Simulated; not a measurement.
## Al2O3 (R-3c): Rb_Al, q = +1

Aim: the structure, spin and electronic states of Rb_Al in Al2O3 (R-3c) with charge +1. The model is a cell of 80 host atoms with 1 Al taken out and 1 Rb put in.

Method: plane-wave PAW DFT, PBEsol; relaxation and single points of a defect supercell at fixed charge in a uniform background.

## Step 1: Set-up

The cell holds 80 atoms: 31 Al, 1 Rb and 48 O. Cell: a = 10.278 Å, b = 10.278 Å, c = 10.278 Å, α = 55.3°, β = 55.3°, γ = 55.3°. It derives from Al2O3 (space group R-3c). Nearest the centre at fractional (0.426, 0.426, 0.426): Rb2 at 0.00 Å, O49 at 1.86 Å, O20 at 1.86 Å, O26 at 1.86 Å, O47 at 1.97 Å, O25 at 1.97 Å, O18 at 1.97 Å, Al1 at 2.66 Å. The cell carries charge +1.

Screening for the image-charge correction: ε∞ = (3.29, 3.29, 3.26), ε0 = (9.66, 9.66, 11.75), from a response run on this crystal (DFPT, PBEsol) at that run's own cell.

The cell's shortest repeat is 9.5 Å.

The total moment is held at 1 μB.

## Step 2: Relaxing the atoms, PBEsol

Random displacements of about 0.05 Å break the site symmetry at the start, so that the relaxation can reach a distorted minimum if there is one. Forces are taken at one point at (¼, ¼, ¼). The cell holds 1 electron fewer than the neutral one, with a uniform background that keeps it neutral on the whole. The electron count is odd, so at least one spin is unpaired; this run locks the moment at 1 μB.

qp1_M1.relax/input.yaml

```yaml
crystal:
  lattice:
    - [4.77330533, 2.75586912, 8.67524507]
    - [-4.77330533, 2.75586912, 8.67524507]
    - [0.0, -5.51173823, 8.67524507]
  atoms:
    - { symbol: Al, position: [0.3239766, 0.3239766, 0.3239766] }
    - { symbol: Rb, position: [0.4260234, 0.4260234, 0.4260234] }
    - { symbol: Al, position: [0.0739766, 0.0739766, 0.0739766] }
    - { symbol: Al, position: [0.1760234, 0.1760234, 0.1760234] }
    - { symbol: O, position: [0.22208415, 0.02791585, 0.375] }
    - { symbol: O, position: [0.47208415, 0.125, 0.27791585] }
    - { symbol: O, position: [0.02791585, 0.375, 0.22208415] }
    - { symbol: O, position: [0.375, 0.22208415, 0.02791585] }
    - { symbol: O, position: [0.125, 0.27791585, 0.47208415] }
    - { symbol: O, position: [0.27791585, 0.47208415, 0.125] }
    - { symbol: Al, position: [0.3239766, 0.3239766, 0.8239766] }
    - { symbol: Al, position: [0.4260234, 0.4260234, 0.9260234] }
    - { symbol: Al, position: [0.0739766, 0.0739766, 0.5739766] }
    - { symbol: Al, position: [0.1760234, 0.1760234, 0.6760234] }
    - { symbol: O, position: [0.22208415, 0.02791585, 0.875] }
    - { symbol: O, position: [0.47208415, 0.125, 0.77791585] }
    - { symbol: O, position: [0.02791585, 0.375, 0.72208415] }
    - { symbol: O, position: [0.375, 0.22208415, 0.52791585] }
    - { symbol: O, position: [0.125, 0.27791585, 0.97208415] }
    - { symbol: O, position: [0.27791585, 0.47208415, 0.625] }
    - { symbol: Al, position: [0.3239766, 0.8239766, 0.3239766] }
    - { symbol: Al, position: [0.4260234, 0.9260234, 0.4260234] }
    - { symbol: Al, position: [0.0739766, 0.5739766, 0.0739766] }
    - { symbol: Al, position: [0.1760234, 0.6760234, 0.1760234] }
    - { symbol: O, position: [0.22208415, 0.52791585, 0.375] }
    - { symbol: O, position: [0.47208415, 0.625, 0.27791585] }
    - { symbol: O, position: [0.02791585, 0.875, 0.22208415] }
    - { symbol: O, position: [0.375, 0.72208415, 0.02791585] }
    - { symbol: O, position: [0.125, 0.77791585, 0.47208415] }
    - { symbol: O, position: [0.27791585, 0.97208415, 0.125] }
    - { symbol: Al, position: [0.3239766, 0.8239766, 0.8239766] }
    - { symbol: Al, position: [0.4260234, 0.9260234, 0.9260234] }
    - { symbol: Al, position: [0.0739766, 0.5739766, 0.5739766] }
    - { symbol: Al, position: [0.1760234, 0.6760234, 0.6760234] }
    - { symbol: O, position: [0.22208415, 0.52791585, 0.875] }
    - { symbol: O, position: [0.47208415, 0.625, 0.77791585] }
    - { symbol: O, position: [0.02791585, 0.875, 0.72208415] }
    - { symbol: O, position: [0.375, 0.72208415, 0.52791585] }
    - { symbol: O, position: [0.125, 0.77791585, 0.97208415] }
    - { symbol: O, position: [0.27791585, 0.97208415, 0.625] }
    - { symbol: Al, position: [0.8239766, 0.3239766, 0.3239766] }
    - { symbol: Al, position: [0.9260234, 0.4260234, 0.4260234] }
    - { symbol: Al, position: [0.5739766, 0.0739766, 0.0739766] }
    - { symbol: Al, position: [0.6760234, 0.1760234, 0.1760234] }
    - { symbol: O, position: [0.72208415, 0.02791585, 0.375] }
    - { symbol: O, position: [0.97208415, 0.125, 0.27791585] }
    - { symbol: O, position: [0.52791585, 0.375, 0.22208415] }
    - { symbol: O, position: [0.875, 0.22208415, 0.02791585] }
    - { symbol: O, position: [0.625, 0.27791585, 0.47208415] }
    - { symbol: O, position: [0.77791585, 0.47208415, 0.125] }
    - { symbol: Al, position: [0.8239766, 0.3239766, 0.8239766] }
    - { symbol: Al, position: [0.9260234, 0.4260234, 0.9260234] }
    - { symbol: Al, position: [0.5739766, 0.0739766, 0.5739766] }
    - { symbol: Al, position: [0.6760234, 0.1760234, 0.6760234] }
    - { symbol: O, position: [0.72208415, 0.02791585, 0.875] }
    - { symbol: O, position: [0.97208415, 0.125, 0.77791585] }
    - { symbol: O, position: [0.52791585, 0.375, 0.72208415] }
    - { symbol: O, position: [0.875, 0.22208415, 0.52791585] }
    - { symbol: O, position: [0.625, 0.27791585, 0.97208415] }
    - { symbol: O, position: [0.77791585, 0.47208415, 0.625] }
    - { symbol: Al, position: [0.8239766, 0.8239766, 0.3239766] }
    - { symbol: Al, position: [0.9260234, 0.9260234, 0.4260234] }
    - { symbol: Al, position: [0.5739766, 0.5739766, 0.0739766] }
    - { symbol: Al, position: [0.6760234, 0.6760234, 0.1760234] }
    - { symbol: O, position: [0.72208415, 0.52791585, 0.375] }
    - { symbol: O, position: [0.97208415, 0.625, 0.27791585] }
    - { symbol: O, position: [0.52791585, 0.875, 0.22208415] }
    - { symbol: O, position: [0.875, 0.72208415, 0.02791585] }
    - { symbol: O, position: [0.625, 0.77791585, 0.47208415] }
    - { symbol: O, position: [0.77791585, 0.97208415, 0.125] }
    - { symbol: Al, position: [0.8239766, 0.8239766, 0.8239766] }
    - { symbol: Al, position: [0.9260234, 0.9260234, 0.9260234] }
    - { symbol: Al, position: [0.5739766, 0.5739766, 0.5739766] }
    - { symbol: Al, position: [0.6760234, 0.6760234, 0.6760234] }
    - { symbol: O, position: [0.72208415, 0.52791585, 0.875] }
    - { symbol: O, position: [0.97208415, 0.625, 0.77791585] }
    - { symbol: O, position: [0.52791585, 0.875, 0.72208415] }
    - { symbol: O, position: [0.875, 0.72208415, 0.52791585] }
    - { symbol: O, position: [0.625, 0.77791585, 0.97208415] }
    - { symbol: O, position: [0.77791585, 0.97208415, 0.625] }
  host:
    repeats: [2, 2, 2]
    atoms:
      - { symbol: Al, position: [0.6479532, 0.6479532, 0.6479532] }
      - { symbol: Al, position: [0.8520468, 0.8520468, 0.8520468] }
      # ... 8 more atoms of the perfect host
total_charge: 1
basis:
  ecutwfc: 420
  xc_grid: 2
hamiltonian:
  xc: pbesol
  pseudopotentials: { kind: paw, paw: { folder: soft_1 }, xc_functional: pbe }
kpoints:
  mp_grid: { grid: [1, 1, 1], shift: [0.25, 0.25, 0.25] }
magnetization:
  spin_polarized: true
  initial_magnetization: 1
  spin_locking: { lock_magnetization: hard }
scf:
  occupations: { method: fixed }
  max_iter: 60
output:
  forces: true
  charged_corrections:
    epsilon: [3.29, 3.29, 3.26]
    static_epsilon: [9.66, 9.66, 11.75]
    defect_position: [0.426023, 0.426023, 0.426023]
relax:
  f_tol: 0.02
  max_steps: 80
  random_displacement: { amplitude: 0.05, seed: 1600 }
checkpoint:
  write: "../qp1_M1.relax.run"
  compress: false
  write_wavefunctions: true
  write_every: 100000
```

The run is started by

```bash
$ dft run input.yaml --threads 4 --pin off --max-ram 7536MiB --backend cpu --events-out ev --progress --plain --runs-dir out
```

Numbers of over 12 decimals in the logs are rounded to 6 here.

What it wrote:

```text
[... repeated set-up lines and file paths are left out, and long positions are rounded to six places ...]
Engine: dft, aarch64-unknown-linux-gnu
Pseudopotentials: kind: paw
Pseudopotential: Al, paw, valence charge 3, recommended cutoff 420 eV (normal), soft_1/Al.paw
Pseudopotential: Rb, paw, valence charge 9, recommended cutoff 420 eV (normal), soft_1/Rb.paw
Pseudopotential: O, paw, valence charge 6, recommended cutoff 420 eV (normal), soft_1/O.paw
Functional definition: PBEsol
  exchange = pbesol_x
  correlation = pbesol_c
Crystal: 80 atoms, lattice volume = 684.717 Å³
Basis set: ecut = 420 eV, 13355 PW (Γ), exchange–correlation on 144×144×144 points (8 copies of the dense FFT grid, shifted against one another)
Bands: 275, of which v1, the nominal top of the filled ones, is band 195 counted from 1 (194 counted from 0)
Symmetry: 1 space group operations
k-points: 1
Non-local potential: Al, projectors of the file, l = 0: 2, l = 1: 2, l = 2: 1
Non-local potential: Rb, projectors of the file, l = 0: 3, l = 1: 2, l = 2: 2
Non-local potential: O, projectors of the file, l = 0: 2, l = 1: 2, l = 2: 1
PAW form: soft (Blöchl's): semilocal exchange-correlation on the pseudo side does not see the compensation charge
PAW frozen core: Al, regenerated for the run's functional, and the local potential with it (the file was generated under x = pbe(κ = 0.804, μ = 0.219515), c = pbe(β = 0.066725))
PAW frozen core: Rb, regenerated for the run's functional, and the local potential with it (the file was generated under x = pbe(κ = 0.804, μ = 0.219515), c = pbe(β = 0.066725))
PAW frozen core: O, regenerated for the run's functional, and the local potential with it (the file was generated under x = pbe(κ = 0.804, μ = 0.219515), c = pbe(β = 0.066725))
PAW one-centre angular grid: Al, 110 points (default); XC on 64 Gauss nodes
PAW one-centre angular grid: Rb, 110 points (default); XC on 64 Gauss nodes
PAW one-centre angular grid: O, 110 points (default); XC on 64 Gauss nodes
Initial density: superposition of atomic densities (chi_scale 0.1, normalization cell, long waves kept (reshape's long-wave potential 0.18 eV rms))
Starting moments: Σ|m| = 1 μB on 80 of 80 sites
Initial wavefunctions: pseudopotential atomic-orbital guess
Functional: x = pbesol(κ = 0.804, μ = 0.123457), c = pbesol(β = 0.046)
SCF iter   1: F=—  HF=-46539.748912 eV  |F-HF|=—  |Δ(HF+E_count)|=         —  Δρ=6.17e-2 (↑6.17e-2 ↓6.02e-2)  dr2=1.08e2  dr2_m=8.26e-2  M=1.000 μB ∫|m|=1.007 μB  β_m=0.30  ethr=3.10e-3  ⟨swp⟩=5.0  Hψ=1696  notcnv=0  defer=154
preconditioner: auto → Resta (q_TF=auto, 2.483 Å⁻¹)  ε∞=3.4  [insulator: Δε(μ)=0.030 eV  Ē_g=18.134 eV  n_scr=174 (ndim 8)  ℏωp=27.9 eV  f_vac=0.000  ε∞_Penn≈3.4]
spin=Collinear: Resta preconditioning applied to the charge; magnetization (m = ρ↑ − ρ↓) channel mixes plain (no charge-response kernel on spin).
SCF iter   2: F=—  HF=-46518.471461 eV  |F-HF|=—  |Δ(HF+E_count)|=    2.13e1  Δρ=3.47e-2 (↑3.27e-2 ↓3.47e-2)  dr2=3.18e1  dr2_m=2.25e-1  M=1.000 μB ∫|m|=1.043 μB  β_m=0.41  ethr=3.10e-3  ⟨swp⟩=3.0  Hψ=960  notcnv=0  defer=156
SCF iter   3: F=—  HF=-46514.832593 eV  |F-HF|=—  |Δ(HF+E_count)|=    3.64e0  Δρ=2.89e-2 (↑2.89e-2 ↓2.88e-2)  dr2=1.89e1  dr2_m=1.25e-1  M=1.000 μB ∫|m|=1.048 μB  β_m=0.36  ethr=3.10e-3  ⟨swp⟩=3.0  Hψ=932  notcnv=0  defer=157
SCF iter   4: F=—  HF=-46511.496973 eV  |F-HF|=—  |Δ(HF+E_count)|=    3.34e0  Δρ=1.78e-2 (↑1.78e-2 ↓1.67e-2)  dr2=6.01e0  dr2_m=6.88e-2  M=1.000 μB ∫|m|=1.056 μB  β_m=0.68  ethr=3.10e-3  ⟨swp⟩=3.0  Hψ=790  notcnv=0  defer=157
SCF iter   5: F=—  HF=-46511.727739 eV  |F-HF|=—  |Δ(HF+E_count)|=   2.31e-1  Δρ=1.91e-2 (↑1.91e-2 ↓1.86e-2)  dr2=8.64e0  dr2_m=1.18e-1  M=1.000 μB ∫|m|=1.067 μB  β_m=0.61  ethr=1.54e-3  ⟨swp⟩=3.0  Hψ=962  notcnv=0  defer=157
SCF iter   6: F=—  HF=-46510.998188 eV  |F-HF|=—  |Δ(HF+E_count)|=   7.30e-1  Δρ=1.70e-2 (↑1.70e-2 ↓1.52e-2)  dr2=5.95e0  dr2_m=2.23e-1  M=1.000 μB ∫|m|=1.074 μB  β_m=0.50  ethr=1.54e-3  ⟨swp⟩=2.0  Hψ=485  notcnv=0  defer=156
SCF iter   7: F=—  HF=-46510.628414 eV  |F-HF|=—  |Δ(HF+E_count)|=   3.70e-1  Δρ=1.33e-2 (↑1.33e-2 ↓1.24e-2)  dr2=4.13e0  dr2_m=6.22e-2  M=1.000 μB ∫|m|=1.133 μB  β_m=0.45  ethr=1.53e-3  ⟨swp⟩=2.0  Hψ=488  notcnv=0  defer=154
SCF iter   8: F=—  HF=-46510.614899 eV  |F-HF|=—  |Δ(HF+E_count)|=   1.35e-2  Δρ=9.44e-3 (↑9.14e-3 ↓9.44e-3)  dr2=2.22e0  dr2_m=1.43e-2  M=1.000 μB ∫|m|=1.115 μB  β_m=0.36  ethr=1.06e-3  ⟨swp⟩=2.0  Hψ=401  notcnv=0  defer=154
SCF iter   9: F=—  HF=-46510.494127 eV  |F-HF|=—  |Δ(HF+E_count)|=   1.21e-1  Δρ=7.73e-3 (↑7.73e-3 ↓4.69e-3)  dr2=8.58e-1  dr2_m=4.48e-2  M=1.000 μB ∫|m|=1.435 μB  β_m=0.68  ethr=5.70e-4  ⟨swp⟩=2.0  Hψ=483  notcnv=0  defer=154
SCF iter  10: F=—  HF=-46510.589799 eV  |F-HF|=—  |Δ(HF+E_count)|=   9.57e-2  Δρ=1.15e-2 (↑8.44e-3 ↓1.15e-2)  dr2=2.26e0  dr2_m=5.95e-2  M=1.000 μB ∫|m|=1.689 μB  β_m=0.59  ethr=2.20e-4  ⟨swp⟩=2.0  Hψ=597  notcnv=0  defer=157  recentre
SCF iter  11: F=—  HF=-46510.541873 eV  |F-HF|=—  |Δ(HF+E_count)|=   4.79e-2  Δρ=7.07e-3 (↑6.46e-3 ↓7.07e-3)  dr2=4.70e-2  dr2_m=2.68e-1  M=1.000 μB ∫|m|=2.302 μB  β_m=0.23  ethr=2.20e-4  ⟨swp⟩=2.0  Hψ=682  notcnv=0  defer=155
[...]
relax step   5: F+E_penalty+E_count = -46519.37084505 eV  Δ(F+E_penalty+E_count) = -2.590e-1 eV  max|allowed force component| = 4.316e-1 eV/Å  Δτ_max = 0.1879 Å  (12 SCF iters, dr2 threshold 5.48e-5 eV, accepted)
relax step   6: F+E_penalty+E_count = -46519.25392996 eV  Δ(F+E_penalty+E_count) = +1.169e-1 eV  max|allowed force component| = 8.303e-1 eV/Å  Δτ_max = 0.1327 Å  (11 SCF iters, dr2 threshold 5.22e-5 eV, rejected (line search))
relax step   7: F+E_penalty+E_count = -46519.44102661 eV  Δ(F+E_penalty+E_count) = -7.018e-2 eV  max|allowed force component| = 2.251e-1 eV/Å  Δτ_max = 0.0664 Å  (15 SCF iters, accepted)
relax step   8: F+E_penalty+E_count = -46519.38350241 eV  Δ(F+E_penalty+E_count) = +5.752e-2 eV  max|allowed force component| = 1.079e0 eV/Å  Δτ_max = 0.1000 Å  (12 SCF iters, dr2 threshold 1.38e-5 eV, rejected (line search))
relax step   9: F+E_penalty+E_count = -46519.44588325 eV  Δ(F+E_penalty+E_count) = -4.857e-3 eV  max|allowed force component| = 5.121e-2 eV/Å  Δτ_max = 0.0118 Å  (16 SCF iters, accepted)
relax step  10: F+E_penalty+E_count = -46519.44666535 eV  Δ(F+E_penalty+E_count) = -7.821e-4 eV  max|allowed force component| = 3.178e-2 eV/Å  Δτ_max = 0.0067 Å  (10 SCF iters, accepted)
[...]
relax step  11: F+E_penalty+E_count = -46519.44687045 eV  Δ(F+E_penalty+E_count) = -2.051e-4 eV  max|allowed force component| = 1.145e-2 eV/Å  Δτ_max = 0.0025 Å  (10 SCF iters, accepted)
NSCF: frozen V_eff on 1 k-points
the band table was solved once a step of the walk had ended and its energy, with any forces and stress, was formed, with the checks that follow a solve (2851 applications of the Hamiltonian). They found nothing against the state; [...]
SCF converged after 10 iterations
Stability checked in part: among states of this total moment the steps that led to this state did not find it unstable. No probe was made; neither looks for a lower state of another moment (fixed_total_moment; see scf.lower_state_search)
Magnetization: 1.0000 μB (195.0000 up, 194.0000 down)
Absolute magnetization: 2.0032 μB (∫|ρ↑−ρ↓|, with the PAW one-centre terms)
Spin contamination: 0.2637 ħ² per cell (⟨S²⟩ above its minimum at these occupations)
Per-site moments (μB) at R_I (Å): [(-0.000296164, 0.782381), (0.067940, 0.888576), (-3.4595893284499115e-5, 0.765437), [... 77 left out ...]
Free energy (F): -46519.446870 eV
Harris-Foulkes:  -46519.446870 eV  (|F-HF|=5.38e-9)
Internal energy: -46519.446870 eV  (E = F + TS)
E sigma→0 (E₀):  -46519.446870 eV
Fermi energy:    7.957977 (↑ 7.957977, ↓ 7.891841) eV
--- Per-component energies (eV) ---
  E_band       = 474.836753
  E_kinetic    = 9249.364295
  E_local      = -15895.390054  (includes V_loc(G=0)·N_el)
  E_nonlocal   = 3013.092073
  E_hartree    = 5938.022163
  E_xc         = -4759.555904
  E_vxc        = -5505.989494  (∫ρ·V_xc dr)
  E_paw        = -24295.086611  (= ΣΔE_a)
  E_vpaw       = -2262.322102  (= ΣTr[D̂ρ^β])
  E_aug_tail   = 0.037848  (compensation charges beyond the density's cutoff)
  E_ewald      = -19772.341483
  E_core_change = 2.410802  (= ΣΔE_core)
  E_smearing   = -0.000000  (= −TS)
  E_closure    = -0.000000  (closes the sum)
  E_deformation_potential = 18.899978  (in the stress; not in F)
  Σ components = -46519.446870   (vs F -46519.446870, Δ=0.00e0)
--- Forces (eV/Å), atoms counted from 1 ---
  atom   1  Al    -0.00024154    -0.00077603    -0.00472353
  atom   2  Rb     0.00114913     0.00069630     0.00390043
  [... 15 atoms left out ...]
  atom  18  O     -0.00233105     0.00244816    -0.00009329
  [... 1 atom left out ...]
  atom  20  O     -0.00041879     0.00070611    -0.00073902
  [... 4 atoms left out ...]
  atom  25  O      0.00082071     0.00006374    -0.00100602
  atom  26  O      0.00074926    -0.01144900    -0.00238633
  [... 20 atoms left out ...]
  atom  47  O      0.00109316    -0.00151073    -0.00265100
  [... 1 atom left out ...]
  atom  49  O      0.00575273    -0.00516716     0.00048223
  [... 3 atoms left out ...]
  atom  53  Al     0.00039485     0.00230891     0.00132025
  [... 9 atoms left out ...]
  atom  63  Al    -0.00127308     0.00412767     0.00166556
  [... 17 atoms left out ...]
  max |Σ_I F_I| component: 3.26e-5 eV/Å
--- Charged-cell corrections in eV (Makov–Payne, q = +1.000 e, ε = [9.660, 9.660, 11.750]) ---
  F (periodic)     = -46519.446870  (uncorrected; the corrections below are reported, never added to it)
  E_corr1          = +0.228800  (monopole, q²α_M/2ε̄L, of the cell on which ε is isotropic)
  F Makov-Payne    = -46519.218071  (F + E_corr1; no measured alignment; for a localised charge, not one spread in a band: unchecked)
  no potential alignment in this run, which stands beside a crystal: run the host's input off dft write-host-input, and read the two finished runs by dft place-levels (neither reads a slab, a wire or a sheet, whose cell leaves a vacuum)
--- Band table (eV) ---
  k-point 0 ↑: bands = ["-16.1653", "-11.4490", "-10.9850", "-10.9611", [... 267 left out ...] "20.6622", "20.7221", "20.7847", "20.8516"]
  k-point 0 ↓: bands = ["-16.0788", "-11.4339", "-11.0445", "-10.8583", [... 267 left out ...] "20.6704", "20.7285", "20.8035", "20.8599"]
--- Relaxed structure (11 steps of the walk, 9 accepted, 0 SCFs on fresh bases) ---
  F+E_penalty+E_count = -46519.44687045 eV   max|allowed force component| = 1.145e-2 eV/Å
  atoms:
    - { symbol: Al, position: [0.328297, 0.327558, 0.327264] }
    - { symbol: Rb, position: [0.446774, 0.452146, 0.439804] }
    [... 15 atoms left out ...]
    - { symbol: O, position: [0.377995, 0.206239, 0.530091] }
    [... 1 atom left out ...]
    - { symbol: O, position: [0.227407, 0.473734, 0.675558] }
    [... 4 atoms left out ...]
    - { symbol: O, position: [0.204535, 0.530250, 0.377058] }
    - { symbol: O, position: [0.478460, 0.677752, 0.220706] }
    [... 20 atoms left out ...]
    - { symbol: O, position: [0.531325, 0.377052, 0.203668] }
    [... 1 atom left out ...]
    - { symbol: O, position: [0.673453, 0.225978, 0.478791] }
    [... 3 atoms left out ...]
    - { symbol: Al, position: [0.573894, 0.066717, 0.573897] }
    [... 9 atoms left out ...]
    - { symbol: Al, position: [0.575276, 0.572285, 0.063945] }
    [... 17 atoms left out ...]
```

Run time: 3.9 min. Hardware: 4 threads of Arm Neoverse V2, shared host; peak memory 2.3 GiB.

Step by step:

```csv
step,energy less that of the first step (eV),largest force component (eV/Å)
1,0.0000,8.1413
2,-5.7486,3.5016
3,-7.9519,1.0055
4,-8.4025,0.8150
5,-8.6615,0.4316
6,-8.5446,0.8303
7,-8.7317,0.2251
8,-8.6741,1.0787
9,-8.7365,0.0512
10,-8.7373,0.0318
11,-8.7375,0.0114
```

Relaxation steps 6, 8 were tried and not accepted.

The atoms that moved most (Å, from the sites as typed, ahead of the random displacement, the mean shift of all atoms taken out):

```csv
atom,dx,dy,dz,length
Rb2,-0.032,0.051,0.528,0.531
O26,-0.227,0.476,0.018,0.528
O20,-0.255,-0.415,0.016,0.487
O49,0.473,-0.048,0.030,0.477
O25,-0.101,-0.055,-0.113,0.161
O47,0.001,0.115,-0.111,0.160
O18,0.084,-0.049,-0.091,0.133
Al21,-0.102,0.040,0.051,0.121
```

The largest force component ends at 0.0114 eV/Å, within the tolerance of 0.02 eV/Å. The energy fell by 8.74 eV, counted from the randomly displaced start.

Neighbours of Rb2 at the end:

```csv
atom,distance (Å)
O26,2.154
O20,2.199
O49,2.199
O47,2.492
O25,2.495
O18,2.523
O38,2.878
O65,2.884
O57,2.939
```

[end of part 1 of 2]

[Logs are printed without paths, hosts, clocks, repeated set-up lines and the standing remarks that a program may print on its own settings, such as how far it seeks lower states.]

[Hosts, paths, dates, database ids (printed as entryN), source tags and the programs' standing remarks are cut or masked in the printed files.]

[A defect's name tells the site on which it was built; relaxed atoms can leave that site.]

[For some hosts the program warned that the k-mesh of the response run may be too coarse for force constants and the static dielectric constant; such warnings are not shown here.]
